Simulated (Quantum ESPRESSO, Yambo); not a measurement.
Planning a run of Yambo 5.3.0 on InS (Pnnm). The input:

```
optics
bss
bse
em1s
dipoles
rim_cut
RandQpts= 1000000
RandGvec= 1 RL
Chimod= "HARTREE"
BSKmod= "SEX"
BSEmod= "resonant"
BSSmod= "d"
BSENGexx= 30 Ry
BSENGBlk= 4 Ry
% BSEQptR
 1 | 1 |
%
% BSEBands
 45 | 62 |
%
% BEnRange
 0 | 7 | eV
%
% BDmRange
 0.1 | 0.1 | eV
%
BEnSteps= 141
% BLongDir
 1 | 0 | 0 |
%
% BndsRnXs
 1 | 103 |
%
NGsBlkXs= 4 Ry
% LongDrXs
 1 | 1 | 1 |
%
% KfnQP_E
 0.762 | 1.0 | 1.0 |
%
WRbsWF
```

The database entry behind the starting cell differs from later determinations by our own check (old, unrefined inner coordinates), so it need not match the best structure at ambient conditions.

```sh
OMP_NUM_THREADS=1 mpirun -n 4 yambo -F bse13.in -J bse13 -C bse13 > bse13.log
```

The stored states that it reads are on a 4×2×4 mesh. It takes space group Pnnm (No. 58, orthorhombic). Conventional cell: a = 4.443 Å, b = 10.642 Å, c = 3.940 Å, α = 90.00°, β = 90.00°, γ = 90.00°. In has 3 S at 2.56 to 2.58 Å and 1 In at 2.80 Å nearest. S has 3 In at 2.56 to 2.58 Å nearest. Farther neighbours and most contacts between anions are not listed.

Q: How long will it take on 4 MPI ranks of Arm Neoverse V1, shared host, and how much memory?

It took 7.4 min; on shared hardware allow 3.7 min to 15 min. Peak host memory was 3.4 GiB.

The kernel grows as the square of the matrix size, and full diagonalisation as its cube.

[Paths, hosts, dates, memory and timing lines, banners, echoed tables and standing remarks are left out of the program output.]

[Logs are printed without paths, hosts, clocks, repeated set-up lines and the standing remarks that a program may print on its own settings, such as how far it seeks lower states.]

[Runs of the session that timed out or met a known fault of the program may be left out.]

[Hosts, paths, dates, database ids (printed as entryN), source tags and the programs' standing remarks are cut or masked in the printed files.]

[This study's Quantum ESPRESSO runs used version 7.5.]
